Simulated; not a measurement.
# Collinear magnetic orders of NiI2

Aim: find out whether NiI2 carries moments, and which collinear order costs least.

Program: an electronic-structure code. Level of theory: PBEsol with U = 6 eV on Ni d; plane-wave spin-polarised DFT, collinear, default PAW files, self-consistent single point. Results are calculated unless marked as measured.

Most raw output is cut from this account.

The database entry behind the starting cell differs from later determinations by our own check (c about 0.7 % short), so it need not match the best structure at ambient conditions.

## (1) The starting structure

It takes space group R-3m (No. 166, trigonal). Conventional cell: a = 3.903 Å, b = 3.903 Å, c = 19.670 Å, α = 90.00°, β = 90.00°, γ = 120.00°. Ni has 6 I at 2.79 Å nearest. Nearest to I lie 3 Ni at 2.79 Å. Farther neighbours and most contacts between anions are not listed.

## (2) Run 1 (ferro +)

The density is converged from the given moments; the state reached depends on that start.

All moments start parallel, the simplest order.

input.yaml

```yaml
crystal:
  lattice:
    - [1.9515, 1.1266990503, 6.5566666667]
    - [-1.9515, 1.1266990503, 6.5566666667]
    - [0.0, -2.2533981006, 6.5566666667]
  atoms:
    - { symbol: Ni, position: [0.0, 0.0, 0.0], spin: 2.0 }
    - { symbol: I, position: [0.25, 0.25, 0.25] }
    - { symbol: I, position: [0.75, 0.75, 0.75] }
magnetization:
  spin_polarized: true
kpoints:
  mp_grid: { grid: [10, 10, 10] }
hamiltonian:
  xc: pbesol
  hubbard: { sites: [{ species: Ni, l: d, u_eff: 6.0 }] }
scf:
  occupations: { method: fermi_dirac, width: 0.02 }
checkpoint:
  write: ground.run
  compress: false
  write_wavefunctions: false
  write_every: 100000
```

The run is started by

```bash
dft run input.yaml --threads 4 --pin off --max-ram 8192MiB --backend cpu --events-out ev --progress --plain --runs-dir out
```

The job ended after 55 s (4 threads of Arm Neoverse V2, shared host; peak memory 2.3 GiB).

Site moment by atom:

| atom | site moment (μB) |
| --- | --- |
| Ni1 | 1.51 |
| I2 | 0.16 |
| I3 | 0.16 |

The run ends ferromagnetic, with moments up to 1.51 μB.

## (3) Order 2, typed as antiferro q=(0,0,1/2) +−

Wavevectors q are in fractions of the reciprocal vectors of the first cell as typed.

Now an order with opposed moments, at the same cutoff and smearing.

To compare like with like, the orbital state of the lowest run so far is carried over.

The cell is doubled to 6 atoms to hold this order.

input.yaml

```yaml
crystal:
  lattice:
    - [1.9515, 1.1266990503, 6.5566666667]
    - [-1.9515, 1.1266990503, 6.5566666667]
    - [0.0, -4.5067962012, 13.1133333334]
  atoms:
    - { symbol: Ni, position: [0.0, 0.0, 0.0], spin: 2.0 }
    - { symbol: Ni, position: [0.0, 0.0, 0.5], spin: -2.0 }
    - { symbol: I, position: [0.25, 0.25, 0.125] }
    - { symbol: I, position: [0.25, 0.25, 0.625] }
    - { symbol: I, position: [0.75, 0.75, 0.375] }
    - { symbol: I, position: [0.75, 0.75, 0.875] }
magnetization:
  spin_polarized: true
kpoints:
  mp_grid: { grid: [10, 10, 5] }
hamiltonian:
  xc: pbesol
  hubbard:
    occupation_matrices:
      a0_more:
        matrix:
          - [0.997, 0.0, 0.0, 0.0, 0.0]
          - [0.0, 0.9977, 0.0, 0.0, -0.0003]
          - [0.0, 0.0, 0.9977, -0.0003, 0.0]
          - [0.0, 0.0, -0.0003, 0.997, 0.0]
          - [0.0, -0.0003, 0.0, 0.0, 0.997]
      a0_less:
        matrix:
          - [0.9941, 0.0, 0.0, 0.0, 0.0]
          - [0.0, 0.4918, 0.0, 0.0, 0.3391]
          - [0.0, 0.0, 0.4918, 0.3391, 0.0]
          - [0.0, 0.0, 0.3391, 0.7649, 0.0]
          - [0.0, 0.3391, 0.0, 0.0, 0.7649]
    sites:
      - { site: 0, l: d, u_eff: 6.0, starting_ns: [{ spin: up, occupation_matrix: a0_more }, { spin: down, occupation_matrix: a0_less }] }
      - { site: 1, l: d, u_eff: 6.0, starting_ns: [{ spin: up, occupation_matrix: a0_less }, { spin: down, occupation_matrix: a0_more }] }
scf:
  occupations: { method: fermi_dirac, width: 0.02 }
  lower_state_search: "off"
checkpoint:
  write: ground.run
  compress: false
  write_wavefunctions: false
  write_every: 100000
output:
  write_density: true
  write_potential: true
  elf: true
  volumetric_format: npy
```

Run time: 44 s. Hardware: 4 threads; peak memory 2.4 GiB.

Site moment by atom:

| atom | site moment (μB) |
| --- | --- |
| Ni1 | 1.51 |
| Ni2 | -1.51 |
| I3 | 0.05 |
| I4 | -0.05 |
| I5 | -0.05 |
| I6 | 0.05 |

The run ends antiferromagnetic, with moments up to 1.51 μB, 0.504 meV an atom below the first run in free energy.

## (4) Order 3, typed as ferro +

A self-consistent run from these starting moments shows which magnetic state they lead to.

An open shell under U can end in several orbital states, so this order is run again from the occupation matrices of the lowest run so far.

input.yaml

```yaml
crystal:
  lattice:
    - [1.9515, 1.1266990503, 6.5566666667]
    - [-1.9515, 1.1266990503, 6.5566666667]
    - [0.0, -2.2533981006, 6.5566666667]
  atoms:
    - { symbol: Ni, position: [0.0, 0.0, 0.0], spin: 2.0 }
    - { symbol: I, position: [0.25, 0.25, 0.25] }
    - { symbol: I, position: [0.75, 0.75, 0.75] }
magnetization:
  spin_polarized: true
kpoints:
  mp_grid: { grid: [10, 10, 10] }
hamiltonian:
  xc: pbesol
  hubbard:
    occupation_matrices:
      a0_more:
        matrix:
          - [0.9968, 0.0, 0.0, -0.0001, 0.0]
          - [0.0, 0.9975, 0.0, 0.0, -0.0003]
          - [0.0, 0.0, 0.9976, -0.0003, 0.0]
          - [-0.0001, 0.0, -0.0003, 0.9968, 0.0]
          - [0.0, -0.0003, 0.0, 0.0, 0.9967]
      a0_less:
        matrix:
          - [0.9943, 0.0, 0.0015, -0.0009, 0.0]
          - [0.0, 0.5011, 0.0, 0.0, 0.3363]
          - [0.0015, 0.0, 0.49, 0.3423, 0.0]
          - [-0.0009, 0.0, 0.3423, 0.7616, 0.0]
          - [0.0, 0.3363, 0.0, 0.0, 0.7648]
    sites:
      - { site: 0, l: d, u_eff: 6.0, starting_ns: [{ spin: up, occupation_matrix: a0_more }, { spin: down, occupation_matrix: a0_less }] }
scf:
  occupations: { method: fermi_dirac, width: 0.02 }
  lower_state_search: "off"
checkpoint:
  write: ground.run
  compress: false
  write_wavefunctions: false
  write_every: 100000
```

Elapsed: 28 s, on 4 threads; peak memory 1.4 GiB.

Site moment by atom:

| atom | site moment (μB) |
| --- | --- |
| Ni1 | 1.51 |
| I2 | 0.16 |
| I3 | 0.16 |

The run ends ferromagnetic, with moments up to 1.51 μB.

It ends on the same state as the earlier run of this order.

## (5) The states side by side

Lowest of the starts tried; no proof of the ground state. Ranking, by row:

| typed order | final state | order kept | energy over the lowest (meV an atom) | energy (meV a magnetic atom) | largest moment (μB) | net moment (μB a cell) | atoms |
| --- | --- | --- | --- | --- | --- | --- | --- |
| antiferro q=(0,0,1/2) +- | antiferromagnetic | yes | 0 | 0 | 1.506 | 0 | 6 |
| ferro + | ferromagnetic | yes | 0.504 | 1.512 | 1.511 | 2 | 3 |

## (6) Results

```json
{
 "lowest state found": "antiferromagnetic (typed antiferro q=(0,0,1/2) +−)",
 "largest site moment in that state": "1.51 μB",
 "net moment a cell in that state": "0 μB",
 "next state": "ferromagnetic, 1.51 meV a magnetic atom higher"
}
```

Of the runs that finished, the antiferromagnetic state from the start «antiferro q=(0,0,1/2) +−» lies lowest, with moments up to 1.51 μB, 1.5 meV a magnetic atom below the next, a ferromagnetic state. The two lowest states lie so close that the mesh, the functional or spin–orbit coupling could swap them. The moments on Ni change by no more than 1 % between the orders, so they keep their size.

What this leaves open: Only 2 distinct end states were reached, which is no proof of the ground state: further patterns and wavevectors are not in the ranking. The cell is a database entry; whether it is the phase that this substance takes at low temperature was not checked, so the results belong to this structure alone. The program's own search for lower states was off in the run that this rests on.

[Logs and program files are shortened in this print: banners, set-up blocks, solver, clock and traceback lines can be left out without a mark of their own.]

[Logs are printed without paths, hosts, clocks, repeated set-up lines and the standing remarks that a program may print on its own settings, such as how far it seeks lower states.]

[Hosts, paths, dates, database ids (printed as entryN), source tags and the programs' standing remarks are cut or masked in the printed files.]

[Where a cell is said to come from a database of computed structures, the database is the Materials Project.]
